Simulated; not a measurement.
# RbBr (Pm-3m): phonons against volume

Wanted: mode Grüneisen parameters of RbBr and a free-energy fit over volumes. The starting cell is a computed one from a database.

Program: an electronic-structure code. Level of theory: DFT LDA, scalar-relativistic, plane waves, PAW. Results are calculated unless marked as measured.

## 1. The starting structure

Symmetry: Pm-3m, No. 221, cubic system. The conventional cell has a = 4.126 Å, b = 4.126 Å, c = 4.126 Å, α = 90.00°, β = 90.00°, γ = 90.00°. Nearest to Rb lie 8 Br at 3.57 Å. Br has 8 Rb at 3.57 Å nearest. Farther neighbours and most contacts between anions are not listed.

Structure file:

```cif
data_structure
_symmetry_space_group_name_H-M 'Pm-3m'
_symmetry_Int_Tables_number 221
_cell_length_a 4.1261
_cell_length_b 4.1261
_cell_length_c 4.1261
_cell_angle_alpha 90.000
_cell_angle_beta 90.000
_cell_angle_gamma 90.000
_cell_volume 70.24
loop_
_atom_site_label
_atom_site_type_symbol
_atom_site_symmetry_multiplicity
_atom_site_Wyckoff_symbol
_atom_site_fract_x
_atom_site_fract_y
_atom_site_fract_z
_atom_site_occupancy
Rb1 Rb 1 a 0.00000 0.00000 0.00000 1
Br1 Br 1 b 0.50000 0.50000 0.50000 1
```

## 2. A first coarse run

Before spending time, one coarse run tells the gap and the pressure of the starting cell.

File input.yaml:

```yaml
crystal:
  lattice:
    - [4.1260773, 0.0, 0.0]
    - [0.0, 4.1260773, 0.0]
    - [0.0, 0.0, 4.1260773]
  atoms:
    - { symbol: Rb, position: [0.0, 0.0, 0.0] }
    - { symbol: Br, position: [0.5, 0.5, 0.5] }
kpoints:
  mp_grid: { grid: [4, 4, 4] }
hamiltonian:
  xc: lda
scf:
  occupations: { method: gaussian, width: 0.1 }
output:
  forces: true
  stress: true
  eigenvalues: true
```

Launch:

```console
$ dft run input.yaml --threads 2 --pin off --max-ram 5120MiB --backend cpu --events-out ev --progress --plain --runs-dir out
```

Numbers of over 12 decimals in the logs are rounded to 6 here.

What it wrote:

```text
Engine: dft, aarch64-unknown-linux-gnu
Pseudopotentials: kind: paw
Pseudopotential: Rb, paw, valence charge 9, recommended cutoff 420 eV (normal), Rb.paw
Pseudopotential: Br, paw, valence charge 7, recommended cutoff 420 eV (normal), Br.paw
Functional definition: SPW92
  exchange = slater_x
  correlation = pw_c
Crystal: 2 atoms, lattice volume = 70.244 Å³
Basis set: ecut = 420 eV, 1357 PW (Γ)
Bands: 12, of which v1, the nominal top of the filled ones, is band 8 counted from 1 (7 counted from 0)
Symmetry: 48 space group operations
Space group: Pm-3m (ITA 221), of the structure as read, at distance tolerance 4.1e-5 Å
k-points: 10 of 64
Non-local potential: Rb, projectors of the file, l = 0: 3, l = 1: 2, l = 2: 2
Non-local potential: Br, projectors of the file, l = 0: 2, l = 1: 2, l = 2: 2
PAW form: soft (Blöchl's): semilocal exchange-correlation on the pseudo side does not see the compensation charge
PAW frozen core: Rb, regenerated for the run's functional, and the local potential with it (the file was generated under x = pbe(κ = 0.804, μ = 0.219515), c = pbe(β = 0.066725))
PAW frozen core: Br, regenerated for the run's functional, and the local potential with it (the file was generated under x = pbe(κ = 0.804, μ = 0.219515), c = pbe(β = 0.066725))
PAW one-centre angular grid: Rb, 110 points (default); XC on 64 Gauss nodes
PAW one-centre angular grid: Br, 110 points (default); XC on 64 Gauss nodes
Initial density: superposition of atomic densities (neutral atoms: chi_scale 0, normalization atom), corrected by the library's trained network
Initial wavefunctions: pseudopotential atomic-orbital guess
Functional: x = slater, c = lda
SCF iter   1: F=—  HF=-5868.071896 eV  |F-HF|=—  |Δ(HF+E_count)|=         —  Δρ=4.31e-3  dr2=8.77e-3  ethr=1.77e-3  ⟨swp⟩=7.7  Hψ=835  notcnv=0
preconditioner: auto → none  [insulator: Δε(μ)=3.619 eV  Ē_g=13.148 eV  σ=0.100 eV  W_gap=1.00  n_scr=6 (ndim 8)  ℏωp=16.6 eV  f_vac=0.000  D(μ)=0.00/eV (n_scr^D=0)  ε∞_Penn≈2.6]
SCF iter   2: F=—  HF=-5868.070125 eV  |F-HF|=—  |Δ(HF+E_count)|=   1.77e-3  Δρ=2.10e-3  dr2=1.64e-3  ethr=5.48e-5  ⟨swp⟩=2.2  Hψ=242  notcnv=0
SCF iter   3: F=—  HF=-5868.069906 eV  |F-HF|=—  |Δ(HF+E_count)|=   2.19e-4  Δρ=2.85e-4  dr2=7.53e-5  ethr=1.03e-5  ⟨swp⟩=1.2  Hψ=128  notcnv=0
SCF iter   4: F=—  HF=-5868.069891 eV  |F-HF|=—  |Δ(HF+E_count)|=   1.49e-5  Δρ=4.22e-5  dr2=1.03e-6  ethr=4.71e-7  ⟨swp⟩=2.4  Hψ=180  notcnv=0
iter 5 did not close the SCF: its close was put off for the readings that it lacked (scf_convergence_deferred on its scf_iter line)
SCF iter   5: F=-5868.069891 eV  HF=-5868.069891 eV  |F-HF|=2.66e-8  |Δ(HF+E_count)|=   2.10e-7  Δρ=1.06e-5  dr2=4.78e-8  ethr=6.43e-9  ⟨swp⟩=2.0  Hψ=194  notcnv=0
SCF iter   6: F=-5868.069891 eV  HF=-5868.069891 eV  |F-HF|=6.89e-9  |Δ(HF+E_count)|=   7.21e-9  Δρ=2.99e-6  dr2=1.06e-8  ethr=2.99e-10  ⟨swp⟩=4.0  Hψ=628  notcnv=0
SCF 1 converged in 6 iterations: F = -5868.069891 eV  dr2 = 1.06e-8
  greatest PAW one-centre occupation: 0.973 electrons in one spin orbital (limit 2), on the Rb atom at site 0 (counted from 0), in its partial waves of l = 0
SCF converged after 6 iterations
Free energy (F): -5868.069891 eV
Harris-Foulkes:  -5868.069891 eV  (|F-HF|=6.89e-9)
Internal energy: -5868.069891 eV  (E = F + TS)
E sigma→0 (E₀):  -5868.069891 eV
Fermi energy:    4.287300 eV
--- Per-component energies (eV) ---
  E_band       = -95.352269
  E_kinetic    = 327.062856
  E_local      = -721.560113  (includes V_loc(G=0)·N_el)
  E_nonlocal   = 248.909364
  E_hartree    = 172.128436
  E_xc         = -390.921870
  E_vxc        = -242.061611  (∫ρ·V_xc dr)
  E_paw        = -4684.224481  (= ΣΔE_a)
  E_vpaw       = -51.960515  (= ΣTr[D̂ρ^β])
  E_aug_tail   = -0.000002  (compensation charges beyond the density's cutoff)
  E_ewald      = -819.941851
  E_core_change = 0.477770  (= ΣΔE_core)
  E_smearing   = -0.000000  (= −TS)
  E_closure    = 0.000000  (closes the sum)
  Σ components = -5868.069891   (vs F -5868.069891, Δ=0.00e0)
--- Forces (eV/Å), atoms counted from 1 ---
  atom   1  Rb    -0.00000000     0.00000000     0.00000000
  atom   2  Br     0.00000000     0.00000000     0.00000000
  max |Σ_I F_I| component: 5.09e-31 eV/Å
--- Stress (GPa, compression-positive) ---
       -1.950589       0.000000       0.000000
        0.000000      -1.950589       0.000000
        0.000000       0.000000      -1.950589
  P = ⅓ Tr σ = -1.9506 GPa (-19.506 kbar)
--- Band table (eV; the first three rows and the last of 10) ---
  k-point 0: bands = [... 4 lower, -6.5552, 2.2925, 2.2925, 2.2925, 6.1214, 7.7637, 7.7637, 12.2682]
  k-point 1: bands = [... 4 lower, -6.5300, 1.3337, 2.2539, 2.2539, 7.4509, 8.2240, 8.9817, 12.0317]
  k-point 2: bands = [... 4 lower, -6.5045, 0.6500, 2.2126, 2.2126, 9.0640, 9.2198, 9.7868, 10.9247]
  k-point 9: bands = [... 4 lower, -6.7941, 1.0667, 1.0667, 1.0667, 10.3936, 10.3936, 10.3936, 11.6227]
```

The job ended after 0.88 s (2 threads of Arm Neoverse V2, shared host; peak memory 0.26 GiB).

In the SCF lines HF is the Harris–Foulkes energy and dr2 the Hartree energy of the density residual, in eV; the loop may stop once dr2 is under the threshold and the program's other checks hold. Hψ counts applications of the Hamiltonian.

A gap read on the k-mesh alone can miss the band edges.

Numbers from this step:

| Quantity | Value |
| --- | --- |
| pressure | -1.951 GPa |
| gap on the k-mesh | 3.671 eV |
| volume per atom | 35.12 Å³ |

The start is under -2.0 GPa at this level and looks like an insulator or semiconductor on this mesh.

## 3. Relaxation

Phonons are second derivatives about a minimum, so cell and atoms are relaxed first, inside the symmetry of the start.

input.yaml, the sections that differ from step 2:

```yaml
kpoints:
  mp_grid: { grid: [6, 6, 6] }
scf:
  occupations: { method: gaussian, width: 0.02 }
relax:
  adjacent_minimum: "off"
  f_tol: 0.005
  max_steps: 80
  cell: { stress_tol: 0.05 }
# crystal, hamiltonian, output: as in step 2
```

What it wrote:

```text
[...]
Crystal: 2 atoms, lattice volume = 70.244 Å³
Basis set: ecut = 420 eV, 1357 PW (Γ)
Bands: 12, of which v1, the nominal top of the filled ones, is band 8 counted from 1 (7 counted from 0)
Symmetry: 48 space group operations
[...]
k-points: 20 of 216
[...]
SCF iter   1: F=—  HF=-5868.075008 eV  |F-HF|=—  |Δ(HF+E_count)|=         —  Δρ=4.37e-3  dr2=9.91e-3  ethr=1.77e-3  ⟨swp⟩=8.6  Hψ=1721  notcnv=0
[...]
SCF iter   6: F=-5868.073110 eV  HF=-5868.073110 eV  |F-HF|=2.75e-10  |Δ(HF+E_count)|=  1.86e-10  Δρ=8.18e-7  dr2=4.06e-10  ethr=1.30e-10  ⟨swp⟩=3.1  Hψ=1027  notcnv=0
SCF 1 converged in 6 iterations: F = -5868.073110 eV  dr2 = 4.06e-10
[...]
relax step   1: F+E_penalty+E_count = -5868.07311043 eV  Δ(F+E_penalty+E_count) = +0.000e0 eV  max|allowed force component| = 7.634e-30 eV/Å  Δτ_max = 0.0000 Å  P = -1.974 GPa  Ω = 70.244 Å³  (6 SCF iters, dr2 threshold 1.00e-7 eV, accepted)
Crystal: 2 atoms, lattice volume = 66.763 Å³
Basis set: ecut = 420 eV, 1309 PW (Γ)
[...]
iter 1 solved again at ethr=7.40e-6 eV; its pass at ethr=3.10e-3 eV (dr2=1.18e-3 eV) is discarded
[...]
SCF iter   5: F=-5868.109183 eV  HF=-5868.109183 eV  |F-HF|=2.94e-8  |Δ(HF+E_count)|=   8.57e-7  Δρ=1.24e-5  dr2=9.05e-8  ethr=1.25e-9  ⟨swp⟩=4.8  Hψ=1372  notcnv=0
SCF 2 converged in 5 iterations: F = -5868.109183 eV  dr2 = 9.05e-8
relax step   2: F+E_penalty+E_count = -5868.10918273 eV  Δ(F+E_penalty+E_count) = -3.607e-2 eV  max|allowed force component| = 9.409e-31 eV/Å  Δτ_max = 0.0000 Å  P = -1.278 GPa  Ω = 66.763 Å³  energy of the carried Pulay correction = +3.028e-4 eV  (5 SCF iters, dr2 threshold 2.00e-7 eV, accepted)
Crystal: 2 atoms, lattice volume = 61.208 Å³
Basis set: ecut = 420 eV, 1213 PW (Γ)
[...]
SCF iter   5: F=-5868.126323 eV  HF=-5868.126323 eV  |F-HF|=7.92e-9  |Δ(HF+E_count)|=   3.18e-8  Δρ=7.37e-6  dr2=1.48e-8  ethr=1.25e-9  ⟨swp⟩=7.0  Hψ=1320  notcnv=0
SCF 3 converged in 5 iterations: F = -5868.126323 eV  dr2 = 1.48e-8
relax step   3: F+E_penalty+E_count = -5868.12632329 eV  Δ(F+E_penalty+E_count) = -1.714e-2 eV  max|allowed force component| = 5.177e-31 eV/Å  Δτ_max = 0.0000 Å  P = +0.477 GPa  Ω = 61.208 Å³  energy of the carried Pulay correction = +8.194e-4 eV  (5 SCF iters, dr2 threshold 2.00e-7 eV, accepted)
[...]
relax step   4: F+E_penalty+E_count = -5868.12795699 eV  Δ(F+E_penalty+E_count) = -1.634e-3 eV  max|allowed force component| = 4.109e-31 eV/Å  Δτ_max = 0.0000 Å  P = -0.064 GPa  Ω = 62.625 Å³  energy of the carried Pulay correction = +6.835e-4 eV  (4 SCF iters, dr2 threshold 2.00e-7 eV, accepted)
[...]
relax step   5: F+E_penalty+E_count = -5868.12800962 eV  Δ(F+E_penalty+E_count) = -5.263e-5 eV  max|allowed force component| = 6.409e-30 eV/Å  Δτ_max = 0.0000 Å  P = -0.003 GPa  Ω = 62.453 Å³  energy of the carried Pulay correction = +6.999e-4 eV  (4 SCF iters, dr2 threshold 1.04e-8 eV, accepted)
[...]
SCF iter   5: F=-5868.127287 eV  HF=-5868.127287 eV  |F-HF|=4.55e-12  |Δ(HF+E_count)|=  5.46e-12  Δρ=2.18e-7  dr2=1.23e-11  ethr=1.00e-12  ⟨swp⟩=7.3  Hψ=1247  notcnv=0
SCF 6 converged in 5 iterations: F = -5868.127287 eV  dr2 = 1.23e-11
relax step   6: F+E_penalty+E_count = -5868.12728685 eV  Δ(F+E_penalty+E_count) = +7.228e-4 eV  max|allowed force component| = 6.811e-30 eV/Å  Δτ_max = 0.0000 Å  P = -0.003 GPa  Ω = 62.453 Å³  stress off target by 2.77e-3 GPa  SCF on the basis re-selected at this cell (its energy is not comparable with the rows above)  (5 SCF iters)
basis re-selected at this cell: Δ(F+E_penalty+E_count) = +7.228e-4 eV, ΔP = -0.000 GPa vs the last step (what re-selecting the basis moved, of the pressure what is left beyond the Pulay correction that the steps carried, after the strain that the cell walked since its last selection, with what the two solves' SCF thresholds leave and, on support functions, any second-order correction that the steps lacked; it is no measure of the basis error at this ecutwfc). The dense FFT grid was sized anew with the basis: this SCF ran on 27×27×27 points, the steps before it on 30×30×30, so part of this shift can come from that change (see relax.cell in the input reference). [rest of the remark cut]
SCF converged after 5 iterations
Free energy (F): -5868.127287 eV
[...]
Internal energy: -5868.127287 eV  (E = F + TS)
E sigma→0 (E₀):  -5868.127287 eV
Fermi energy:    5.539619 eV
[...]
--- Stress (GPa, compression-positive) ---
       -0.002772       0.000000      -0.000000
        0.000000      -0.002772      -0.000000
       -0.000000      -0.000000      -0.002772
  P = ⅓ Tr σ = -0.0028 GPa (-0.028 kbar)
--- Band table (eV; the first three rows and the last of 20) ---
  k-point 0: bands = [... 4 lower, -5.3607, 3.3292, 3.3292, 3.3292, 7.5954, 8.6333, 8.6333, 13.6230]
  k-point 1: bands = [... 4 lower, -5.3411, 2.6821, 3.2934, 3.2934, 8.3503, 8.8629, 9.3855, 13.4693]
  k-point 2: bands = [... 4 lower, -5.3015, 1.7388, 3.2184, 3.2184, 9.5063, 9.8030, 10.9264, 13.0148]
  k-point 19: bands = [... 4 lower, -5.6881, 1.7815, 1.7815, 1.7815, 11.8743, 11.8743, 11.8743, 13.2702]
--- Relaxed structure (5 steps of the walk, 5 accepted, 1 SCFs on fresh bases) ---
  F+E_penalty+E_count = -5868.12728685 eV   max|allowed force component| = 6.811e-30 eV/Å   (the final SCF, on the basis selected at the relaxed cell)
  cell:  # Å, volume = 62.4531 Å³
    - [3.967509, 0, 0]
    - [0, 3.967509, 0]
    - [0, 0, 3.967509]
  atoms:
    - { symbol: Rb, position: [0, 0, 0] }
    - { symbol: Br, position: [0.500000, 0.500000, 0.5] }
```

Run time: 3.4 s. Hardware: 2 threads; peak memory 0.29 GiB; 6.4 s of CPU time.

Step by step:

```tsv
step	energy less that of the first step (eV)	largest force component (eV/Å)	pressure (GPa)	volume (Å³)
1	0.0000	0.0000	-1.97	70.24
2	-0.0361	0.0000	-1.28	66.76
3	-0.0532	0.0000	0.48	61.21
4	-0.0548	0.0000	-0.06	62.63
5	-0.0549	0.0000	0.00	62.45
6*	-0.0542	0.0000	0.00	62.45
```

Relaxation steps marked * repeat the geometry before them on a plane-wave basis chosen anew for their cell, so energy and pressure can jump there.

Forces are held to the 48 operations that the run works with; a distortion that breaks them can't arise in this run.

```tsv
conventional cell, symmetrised	before	after	change
a (Å)	4.126	3.968	-3.8 %
b (Å)	4.126	3.968	-3.8 %
c (Å)	4.126	3.968	-3.8 %
volume (Å³/atom)	35.12	31.23	-11.1 %
```

The relaxed structure:

```cif
data_structure
_symmetry_space_group_name_H-M 'P 1'
_symmetry_Int_Tables_number 1
_cell_length_a 3.9675
_cell_length_b 3.9675
_cell_length_c 3.9675
_cell_angle_alpha 90.000
_cell_angle_beta 90.000
_cell_angle_gamma 90.000
_cell_volume 62.45
loop_
_atom_site_label
_atom_site_type_symbol
_atom_site_fract_x
_atom_site_fract_y
_atom_site_fract_z
_atom_site_occupancy
Rb1 Rb 0.00000 0.00000 0.00000 1
Br2 Br 0.50000 0.50000 0.50000 1
```

This step gave:

| Item | Value |
| --- | --- |
| pressure | -0.002772 GPa |
| gap on the k-mesh | 4.112 eV |
| volume per atom | 31.23 Å³ |

The relaxation ends with a pressure of 0.00 GPa.

## 4. A second relaxation

The relaxation is run once more from where the first one ended, as the script does after a large change of volume or of the gap, with mesh and occupations reviewed.

input.yaml, the sections that differ from step 3:

```yaml
crystal:
  lattice:
    - [3.9675087186, 0.0, 0.0]
    - [0.0, 3.9675087186, 0.0]
    - [0.0, 0.0, 3.9675087186]
  atoms:
    - { symbol: Rb, position: [0.0, 0.0, 0.0] }
    - { symbol: Br, position: [0.5, 0.5, 0.5] }
output:
  forces: true
  stress: true
  eigenvalues: true
  write_density: true
  write_potential: true
  elf: true
  volumetric_format: npy
# kpoints, hamiltonian, scf, relax: as in step 3
```

What it wrote:

```text
[...]
Crystal: 2 atoms, lattice volume = 62.453 Å³
Basis set: ecut = 420 eV, 1213 PW (Γ)
Bands: 12, of which v1, the nominal top of the filled ones, is band 8 counted from 1 (7 counted from 0)
Symmetry: 48 space group operations
[...]
k-points: 20 of 216
[...]
SCF iter   1: F=—  HF=-5868.128827 eV  |F-HF|=—  |Δ(HF+E_count)|=         —  Δρ=4.59e-3  dr2=8.85e-3  ethr=1.77e-3  ⟨swp⟩=8.4  Hψ=1726  notcnv=0
[...]
SCF iter   6: F=-5868.127287 eV  HF=-5868.127287 eV  |F-HF|=4.46e-10  |Δ(HF+E_count)|=   3.36e-9  Δρ=8.95e-7  dr2=5.67e-10  ethr=9.50e-11  ⟨swp⟩=7.3  Hψ=1665  notcnv=0
SCF 1 converged in 6 iterations: F = -5868.127287 eV  dr2 = 5.67e-10
[...]
relax step   1: F+E_penalty+E_count = -5868.12728685 eV  Δ(F+E_penalty+E_count) = +0.000e0 eV  max|allowed force component| = 4.207e-30 eV/Å  Δτ_max = 0.0000 Å  P = -0.003 GPa  Ω = 62.453 Å³  (6 SCF iters, dr2 threshold 1.00e-7 eV, accepted)
[...]
SCF iter   1: F=—  HF=-5868.127278 eV  |F-HF|=—  |Δ(HF+E_count)|=         —  Δρ=1.67e-6  dr2=6.53e-10  ethr=1.06e-6  ⟨swp⟩=3.5  Hψ=2454  notcnv=0
eigensolver tolerance schedule: the retry pair's looser diagonalisation over-reported the residual by 259557.79 of it (diagonalisation noise at an unbounded share of the residual, at the tolerance the schedule requests for it); recorded, not acted on — ethr = c·dr2/N_el stays at c = 1.0e-1
[...]
SCF iter   2: F=—  HF=-5868.127287 eV  |F-HF|=—  |Δ(HF+E_count)|=   8.43e-6  Δρ=1.11e-6  dr2=2.70e-10  ethr=4.08e-12  ⟨swp⟩=4.6  Hψ=715  notcnv=0
[...]
SCF iter   4: F=-5868.127287 eV  HF=-5868.127287 eV  |F-HF|=9.09e-12  |Δ(HF+E_count)|=  1.27e-11  Δρ=2.76e-7  dr2=1.43e-11  ethr=1.00e-12  ⟨swp⟩=7.0  Hψ=1221  notcnv=0
SCF 2 converged in 4 iterations: F = -5868.127287 eV  dr2 = 1.43e-11
relax step   2: F+E_penalty+E_count = -5868.12728685 eV  Δ(F+E_penalty+E_count) = -1.810e-10 eV  max|allowed force component| = 2.104e-30 eV/Å  Δτ_max = 0.0000 Å  P = -0.003 GPa  Ω = 62.453 Å³  stress off target by 2.77e-3 GPa  SCF on the basis re-selected at this cell (its energy is not comparable with the rows above)  (4 SCF iters)
basis re-selected at this cell: Δ(F+E_penalty+E_count) = -1.810e-10 eV, ΔP = +0.000 GPa vs the last step (what re-selecting the basis moved, of the pressure what is left beyond the Pulay correction that the steps carried, after the strain that the cell walked since its last selection, with what the two solves' SCF thresholds leave and, on support functions, any second-order correction that the steps lacked; it is no  [...]
SCF converged after 4 iterations
Free energy (F): -5868.127287 eV
[...]
Internal energy: -5868.127287 eV  (E = F + TS)
E sigma→0 (E₀):  -5868.127287 eV
Fermi energy:    5.539620 eV
[...]
--- Stress (GPa, compression-positive) ---
       -0.002774       0.000000       0.000000
        0.000000      -0.002774       0.000000
        0.000000       0.000000      -0.002774
  P = ⅓ Tr σ = -0.0028 GPa (-0.028 kbar)
--- Band table (eV; the first three rows and the last of 20) ---
  k-point 0: bands = [... 4 lower, -5.3607, 3.3292, 3.3292, 3.3292, 7.5954, 8.6333, 8.6333, 13.6230]
  k-point 1: bands = [... 4 lower, -5.3411, 2.6821, 3.2934, 3.2934, 8.3503, 8.8629, 9.3855, 13.4693]
  k-point 2: bands = [... 4 lower, -5.3015, 1.7388, 3.2184, 3.2184, 9.5063, 9.8030, 10.9264, 13.0148]
  k-point 19: bands = [... 4 lower, -5.6881, 1.7815, 1.7815, 1.7815, 11.8743, 11.8743, 11.8743, 13.2702]
--- Relaxed structure (1 steps of the walk, 1 accepted, 1 SCFs on fresh bases) ---
[...]
cell:  # Å, volume = 62.4531 Å³
    - [3.9675087186, 0.0, 0.0]
    - [0.0, 3.9675087186, 0.0]
    - [0.0, 0.0, 3.9675087186]
  atoms:
    - { symbol: Rb, position: [0.0, 0.0, 0.0] }
    - { symbol: Br, position: [0.500000, 0.500000, 0.500000] }
```

Run time: 1.3 s. Hardware: 2 threads; peak memory 0.29 GiB; 2.5 s of CPU time.

Little changed from the start: no atom moved by 0.005 Å and no cell edge by 0.1 %.

Numbers from this step:

```yaml
pressure: -0.002774 GPa
```

ELF in the ac plane at fractional y = 0.000, with atoms of Rb within 0.2 Å of it. It is the smooth field of the valence electrons, not physical close to the nuclei.

Ten even steps from '0' (0.01) to '9' (0.86), each cell a mean:
```
26997200038995
89995100026999
99962000003799
88520000000368
43100000000023
00000000000000
00000000000000
00000000000000
21000000000012
76410000000257
99851000002699
99984000015999
47996100038996
04997200048982
```
Columns run along a (4.0 Å), rows up along c (4.0 Å). Atoms in or near the plane, at fractional coordinates: Rb at (0.00, 0.00).

Valence density in the ac plane at fractional y = 0.000, with atoms of Rb within 0.2 Å of it. It is the smooth field of the valence electrons, not physical close to the nuclei.

Values in e/Å³, 14 rows by 14 columns, each cell a mean:
```
1.7 2.0 1.7 0.8 0.3 0.1 0.0 0.0 0.0 0.1 0.4 1.1 1.9 1.9
2.0 1.9 1.2 0.6 0.2 0.1 0.0 0.0 0.0 0.1 0.3 0.7 1.5 1.9
1.2 1.0 0.6 0.3 0.1 0.0 0.0 0.0 0.0 0.1 0.1 0.3 0.7 1.1
0.4 0.4 0.2 0.1 0.1 0.0 0.0 0.0 0.0 0.0 0.1 0.1 0.3 0.4
0.1 0.1 0.1 0.0 0.0 0.0 0.0 0.0 0.0 0.0 0.0 0.1 0.1 0.1
0.0 0.0 0.0 0.0 0.0 0.0 0.0 0.0 0.0 0.0 0.0 0.0 0.0 0.0
0.0 0.0 0.0 0.0 0.0 0.0 0.0 0.0 0.0 0.0 0.0 0.0 0.0 0.0
0.0 0.0 0.0 0.0 0.0 0.0 0.0 0.0 0.0 0.0 0.0 0.0 0.0 0.0
0.1 0.1 0.1 0.0 0.0 0.0 0.0 0.0 0.0 0.0 0.0 0.0 0.1 0.1
0.3 0.3 0.2 0.1 0.0 0.0 0.0 0.0 0.0 0.0 0.1 0.1 0.2 0.3
0.9 0.8 0.4 0.2 0.1 0.0 0.0 0.0 0.0 0.0 0.1 0.3 0.6 0.8
1.8 1.6 1.0 0.4 0.2 0.1 0.0 0.0 0.0 0.1 0.2 0.6 1.2 1.7
1.8 2.0 1.6 0.8 0.3 0.1 0.0 0.0 0.0 0.1 0.4 1.0 1.9 2.0
1.2 1.8 1.8 0.9 0.3 0.1 0.0 0.0 0.0 0.1 0.4 1.2 2.0 1.7
```
Columns run along a (4.0 Å), rows up along c (4.0 Å). Atoms in or near the plane, at fractional coordinates: Rb at (0.00, 0.00).

Electrostatic potential energy in the ac plane at fractional y = 0.000, with atoms of Rb within 0.2 Å of it. With pseudopotentials it is smooth inside the atoms' cores, unlike the true potential.

Ten even steps from '0' (-114 eV) to '9' (10 eV), each cell a mean:
```
01589999999730
24789999999863
77899999999987
99999999999999
99999999999999
99999999999999
99999999999999
99999999999999
99999999999999
99999999999999
88999999999988
45799999999875
01589999999741
00489999999720
```
Columns run along a (4.0 Å; values clipped at the 3rd and 97th percentile), rows up along c (4.0 Å). Atoms in or near the plane, at fractional coordinates: Rb at (0.00, 0.00).

(Part 1 of 4 ends here.)

[Logs are printed without paths, hosts, clocks, repeated set-up lines and the standing remarks that a program may print on its own settings, such as how far it seeks lower states.]

[Hosts, paths, dates, database ids (printed as entryN), source tags and the programs' standing remarks are cut or masked in the printed files.]

[A step with changed settings may run another functional than the one named; its input shows which.]


